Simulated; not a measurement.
# Charge state +1 of H_i (4-fold void) in MgH2 (P4_2/mnm), part 2 of 2

How does the lattice of MgH2 (P4_2/mnm) respond to H_i (4-fold void) at charge +1, and which states lie at the filling edge? The model is a cell of 72 host atoms with 1 H put in.

Plane-wave PAW DFT, LDA; relaxation and single points of a defect supercell at fixed charge in a uniform background.

So far. Step 2 (Relaxation, LDA): Among the atoms that came to bonding distance: H16–H73 0.80 Å (from 1.77).

### 3. Levels and charges at this geometry

Level of this step: plane-wave PAW DFT, LDA; single point of a charged defect supercell on the structure relaxed with LDA.

This run also reports how far each state near the gap is spread.

Input file qp1.point/input.yaml:

```yaml
crystal:
  checkpoint: "../qp1.relax_smeared.run"
  host: checkpoint
total_charge: 1
basis:
  ecutwfc: 420
  xc_grid: 2
hamiltonian:
  xc: lda
kpoints:
  mp_grid: { grid: [1, 1, 1] }
scf:
  occupations: { method: fermi_dirac, width: 0.01 }
  max_iter: 100
output:
  forces: true
  eigenvalues: true
  charged_corrections:
    epsilon: [4.16, 4.16, 4.21]
    static_epsilon: [11.89, 11.89, 8.5]
    defect_position: [0.25, 0.0, 0.75]
  eigenstates: { localisation: true }
  populations: true
  band_densities: [{ bands: [v1, v1] }, { bands: [c1, c1] }]
  write_density: true
  write_potential: true
  volumetric_format: npy
checkpoint:
  write: "../qp1.point.run"
  compress: false
  write_wavefunctions: false
  write_every: 100000
```

On the command line:

```bash
$ dft run input.yaml --threads 4 --pin off --max-ram 7536MiB --backend cpu --events-out ev --progress --plain --runs-dir out
```

Numbers of over 12 decimals in the logs are rounded to 6 here.

Output:

```text
[...]
crystal.checkpoint: the structure is that of <dir>, a `relax` run, at its step 15: its result, under lda at a charge of 1 e; 73 atoms read, 0 with a starting moment; no density is read with it (checkpoint.read); crystal.structure_sha256 for this input is
[...]
Crystal: 73 atoms, lattice volume = 699.899 Å³
Basis set: ecut = 420 eV, 13653 PW (Γ), exchange–correlation on 120×120×120 points (8 copies of the dense FFT grid, shifted against one another)
Bands: 217, of which v1, the nominal top of the filled ones, is band 144 counted from 1 (143 counted from 0)
Symmetry: 1 space group operations
[...]
k-points: 1
[...]
SCF iter   1: F=—  HF=-46421.264652 eV  |F-HF|=—  |Δ(HF+E_count)|=         —  Δρ=1.17e-2  dr2=1.02e0  ethr=1.77e-3  ⟨swp⟩=6.0  Hψ=894  notcnv=0  defer=30
[...]
SCF iter   7: F=-46420.779508 eV  HF=-46420.779508 eV  |F-HF|=8.29e-10  |Δ(HF+E_count)|=   3.31e-8  Δρ=1.05e-6  dr2=5.15e-9  ethr=3.47e-11  ⟨swp⟩=22.0  Hψ=1962  notcnv=0
SCF 1 converged in 7 iterations: F = -46420.779508 eV  dr2 = 5.15e-9
[...]
SCF converged after 7 iterations
Free energy (F): -46420.779508 eV
[...]
Internal energy: -46420.779508 eV  (E = F + TS)
E sigma→0 (E₀):  -46420.779508 eV
Fermi energy:    3.975011 eV
[...]
--- Forces (eV/Å), atoms counted from 1 ---
  atom   1  Mg    -0.00010894     0.00188929     0.00180214
  atom   2  Mg     0.00024539     0.00111064    -0.00002876
  [... 2 atoms left out ...]
  atom   5  H      0.00008162    -0.00031227    -0.00085505
  [... 7 atoms left out ...]
  atom  13  Mg    -0.00565465     0.00406532     0.00007759
  atom  14  Mg    -0.00125945    -0.00152714    -0.00020455
  [... 1 atom left out ...]
  atom  16  H     -0.00487439    -0.00742259     0.00031353
  atom  17  H      0.00088050    -0.00121567     0.00137917
  [... 13 atoms left out ...]
  atom  31  Mg    -0.00205562    -0.00277370     0.00028941
  [... 1 atom left out ...]
  atom  33  H      0.00310529     0.00372366     0.00200790
  [... 2 atoms left out ...]
  atom  36  H     -0.00008693    -0.00063965     0.00032843
  [... 13 atoms left out ...]
  atom  50  Mg     0.00162488    -0.00054005    -0.00470140
  [... 22 atoms left out ...]
  atom  73  H      0.00840421     0.00628931     0.00159664
  max |Σ_I F_I| component: 4.51e-6 eV/Å
[...]
F Makov-Payne    = n/a  (the rows are of the electrons' constant alone; dft place-levels tells what screens the charge)
[...]
--- Band table (eV) ---
[...]
--- Löwdin populations: 73 sites ---
  site symbol       q [e]
     0     Mg      8.5652
     1     Mg      8.5701
  [... 2 atoms left out ...]
     4      H      1.6655
  [... 7 atoms left out ...]
    12     Mg      8.5738
    13     Mg      8.5701
  [... 1 atom left out ...]
    15      H      1.0133
    16      H      1.6655
  [... 13 atoms left out ...]
    30     Mg      8.5738
  [... 1 atom left out ...]
    32      H      1.6582
  [... 2 atoms left out ...]
    35      H      1.6688
  [... 13 atoms left out ...]
    49     Mg      8.5765
  [... 22 atoms left out ...]
    72      H      1.0121
  spilling = 0.007000 (of n_electrons = 288.000000)
--- Band densities, each state counted as filled ---
  window                                       electrons  max residual (eV)  cut levels
  bands: [v1, v1]                               2.000000             3.2e-9           0
  bands: [c1, c1]                               2.000000             1.7e-4           0
```

Elapsed: 1.6 s, on 4 threads of AMD EPYC 9R45, shared host; peak memory 0.82 GiB.

The column dr2 measures how far the density is from self-consistency, as an energy; F and HF (Harris–Foulkes) agree once it is small.

States next to the filling edge at the first k-point, on the run's own zero (eigenstates.tsv). The participation number counts the atoms that a state is spread over, of 73; bands count from 0.

```
spin  band  energy (eV)  occupation  participation  largest share on  share
both   138        1.730        2.00           20.3                H4   0.11
both   139        1.742        2.00           12.8               H47   0.16
both   140        1.783        2.00           17.7                H5   0.08
both   141        1.800        2.00           19.7               H52   0.10
both   142        1.815        2.00           17.9               H22   0.09
both   143        1.828        2.00           19.1               H63   0.07
both   144        6.119        0.00           22.8               H16   0.13
both   145        6.763        0.00           31.2               H72   0.08
both   146        6.839        0.00           41.0               H73   0.06
both   147        6.908        0.00           33.4              Mg38   0.08
both   148        7.064        0.00           50.2               H65   0.04
```

Under LDA at the zone centre alone, the highest filled state is spread over 19 of 73 atoms, and the lowest empty one, 4.29 eV above it, is spread over 23 of 73 atoms.

Valence electrons by atom (Löwdin), nearest atoms first, with the excess over far atoms of the same element, which can also hold differences between inequivalent host sites (the log counts sites from 0):

```
atom  distance from the centre (Å)  electrons  excess
 H73                          1.38      1.012  -0.655
 H17                          1.70      1.666  -0.002
 H33                          1.72      1.658  -0.009
 H36                          1.80      1.669   0.002
 H16                          2.09      1.013  -0.654
Mg14                          2.36      8.570   0.003
Mg31                          2.36      8.574   0.007
Mg13                          2.55      8.574   0.007
```

Smooth density of the highest filled band in the ac plane at fractional y = 1.000, through the centre, with atoms of Mg within 0.45 Å of it.

Ten steps, logarithmic in the rise over the least value, from '_' (-0.04 × 1e-2 Å⁻³) to '@' (1.28 × 1e-2 Å⁻³), each cell a mean:
```
__====------------------------------------======**
++####**++==------------------------------------==
##%%@@%%##++==----------------------------------++
%%@@@@@@%%**++==------------------------------==**
%%@@@@@@##**==----------------------------------**
##%%%%##**++==----------------------------------==
::++++++==------------------------------====----++
++++======--------------------------------======##
++**####**++====------------------------------==##
**%%@@%%##**++==--------------------------------++
##@@@@@@%%**++==--------------------------------++
##@@@@@@%%**==--------------------------======--++
**%%@@%%##==------==------------------==++**++==--
++******==----==++++==--------==------++**####++--
**==------==++++****++==++========----++##%%%%****
##**====++++********++==****======----++##%%%%##**
##++--====++++******++==**++======----++##%%%%####
++++++==----==++++++++==----====------++**####**==
**######++------======----------------==++****++--
##@@@@@@##++--------------------------====++==--==
%%@@@@@@%%**==----------------------------------++
##@@@@@@%%**++==--------------------------------++
++##%%%%##**++==--------------------------------**
**++++++++====----------------------------======##
```
Columns run along a (8.9 Å), rows up along c (8.9 Å). Atoms in or near the plane, at fractional coordinates: Mg at (0.00, 0.00), Mg at (0.00, 0.33), Mg at (0.00, 0.67), Mg at (0.52, 0.01), Mg at (0.49, 0.33), Mg at (0.52, 0.65).

Smooth density of the lowest empty band in the ac plane at fractional y = 1.000, through the centre, with atoms of Mg within 0.45 Å of it.

Ten steps, logarithmic in the rise over the least value, from '_' (-0.03 × 1e-2 Å⁻³) to '@' (9.44 × 1e-2 Å⁻³), each cell a mean:
```
......::==++********++--....__..--========--::..__
..__..--++**####%%##**--......__::--====----..__..
..__..--++##%%%%@@%%##==......__..::------::..__..
......==++##%%@@@@@@##==......__..::------::..__..
......--++##%%@@@@@@##==......__..::------::..__..
..__..--++**##%%%%%%**==......__..--------::..__..
..__..--==****######++--....__..::--====----::____
......::--++++****++==::......::--========--::..__
....__..::--========::........--==++++====--::..__
..____..::--------::..______::====++++====--::____
....__..::::----::::..______::--==========--..__..
..____..::------::..________..--========--::..__..
____..::--------::::..______..::--====----::..__..
____..::----------::..______..::--------::::..____
__..::----====----::..______..::::------::....____
____::--========----::____....::::::--::::......::
__..::--========----::____....::::::--::::....__..
__..::------------::..______..::::------::....____
____..::--------::::..______..::----------::..____
..__....::------::..________..----======--::..__..
..____..::::----::..________::--========--::..__..
....__..::------::::..______::--==++++====--..__..
..____..::----==----::..____::====++++====--::..__
......::--==++++++==--::......--==========--::..__
```
Columns run along a (8.9 Å), rows up along c (8.9 Å). Atoms in or near the plane, at fractional coordinates: Mg at (0.00, 0.00), Mg at (0.00, 0.33), Mg at (0.00, 0.67), Mg at (0.52, 0.01), Mg at (0.49, 0.33), Mg at (0.52, 0.65).

Valence density in the ac plane at fractional y = 1.000, through the centre, with atoms of Mg within 0.45 Å of it. It is the smooth field of the valence electrons, not physical close to the nuclei.

Ten steps, logarithmic in the rise over the least value, from '_' (0 e/Å³) to '@' (24 e/Å³), each cell a mean:
```
@@**..________________::++**==________________==%%
==::____________________......________________..--
__________________________________________________
__________________..______________________________
__________________________________________________
....____________________________________________..
##==..________________..--==::________________::**
@@##::________________--##%%**..______________++@@
@@**..________________--%%@@**..______________==%%
==::__________________..==++--________________..--
______________________......______________________
____________________....______________________..__
____________________....__________________________
....__________________......____________________..
##==..______________..++##++..________________::**
@@##::______________::%%@@%%--________________==@@
@@**..______________..##@@##--________________==%%
==::__________________::==--..________________..--
__________________________________________________
____________________....______________________..__
____________________....__________________________
....__________________..::--..__________________..
##==..________________::**##++..______________::**
@@##::________________==%%@@**..______________++@@
```
Columns run along a (8.9 Å), rows up along c (8.9 Å). Atoms in or near the plane, at fractional coordinates: Mg at (0.00, 0.00), Mg at (0.00, 0.33), Mg at (0.00, 0.67), Mg at (0.52, 0.01), Mg at (0.49, 0.33), Mg at (0.52, 0.65).

From the caveats of place-levels on the LDA run of this state at the zone centre alone, each cut to its opening words:

- charge +1: it parts from the run at its places by a charge that spreads by about 2.3 Å along one vector (1.5 Å or more is wide), by its potential at epsilon [4.16, 4.16, [...]
- charge +1: its only k-point is the zone centre, where a defect's energies can be off by tenths of an eV or more
- charge +1: its displacements don't fall off away from the defect: farther atoms stand 0.042 Å off the host's places

### 4. Summary of results

```json
{
 "charge": "+1",
 "total moment": "none, the run has no spin polarisation",
 "energy gained in the first finished relaxation of this state as set up": "2.43 eV, from the start as set up",
 "largest displacement from the places given at the start": "1.38 Å",
 "neighbours of H73": "H 0.80, Mg 2.20, Mg 2.30, Mg 2.30, H 2.41, H 2.41, H 2.42, H 2.43 Å",
 "highest filled state at the first k-point": "spread over 19 of 73 atoms",
 "lowest empty state at the first k-point": "4.29 eV above it, spread over 23 of 73 atoms"
}
```

What this shows: At charge +1 the cell relaxes by 2.43 eV from its start (a figure that depends in part on that start) in its first finished relaxation; after the last one (LDA) atoms stand up to 1.38 Å from the places given at the start; at the first k-point the highest filled state is spread over 19 of 73 atoms and the lowest empty one lies 4.29 eV above it. place-levels (LDA) holds charge +1 at 0 μB. The energy fell by 2.434 eV from the randomly displaced start; against the sites as typed, H73 ends farthest off, by 1.38 Å, once the mean shift is taken out. H73 ends 1.38 Å from where it was put, so the defect's name tells the start alone. Against a neutral run at the same places, place-levels reads the difference in charge as wide (2.25 Å where it is widest against the cell, wide from 1.53 Å); the carrier so read can be that of either run. Keep in mind: sampling at the zone centre alone can move energies of charged and open-shell states by tenths of an eV or more in cells of this size; the images are only 8.9 Å apart; LDA makes the gap too small and tends to spread out bound carriers.

[Logs are printed without paths, hosts, clocks, repeated set-up lines and the standing remarks that a program may print on its own settings, such as how far it seeks lower states.]

[Hosts, paths, dates, database ids (printed as entryN), source tags and the programs' standing remarks are cut or masked in the printed files.]

[A defect's name tells the site on which it was built; relaxed atoms can leave that site.]

[For some hosts the program warned that the k-mesh of the response run may be too coarse for force constants and the static dielectric constant; such warnings are not shown here.]
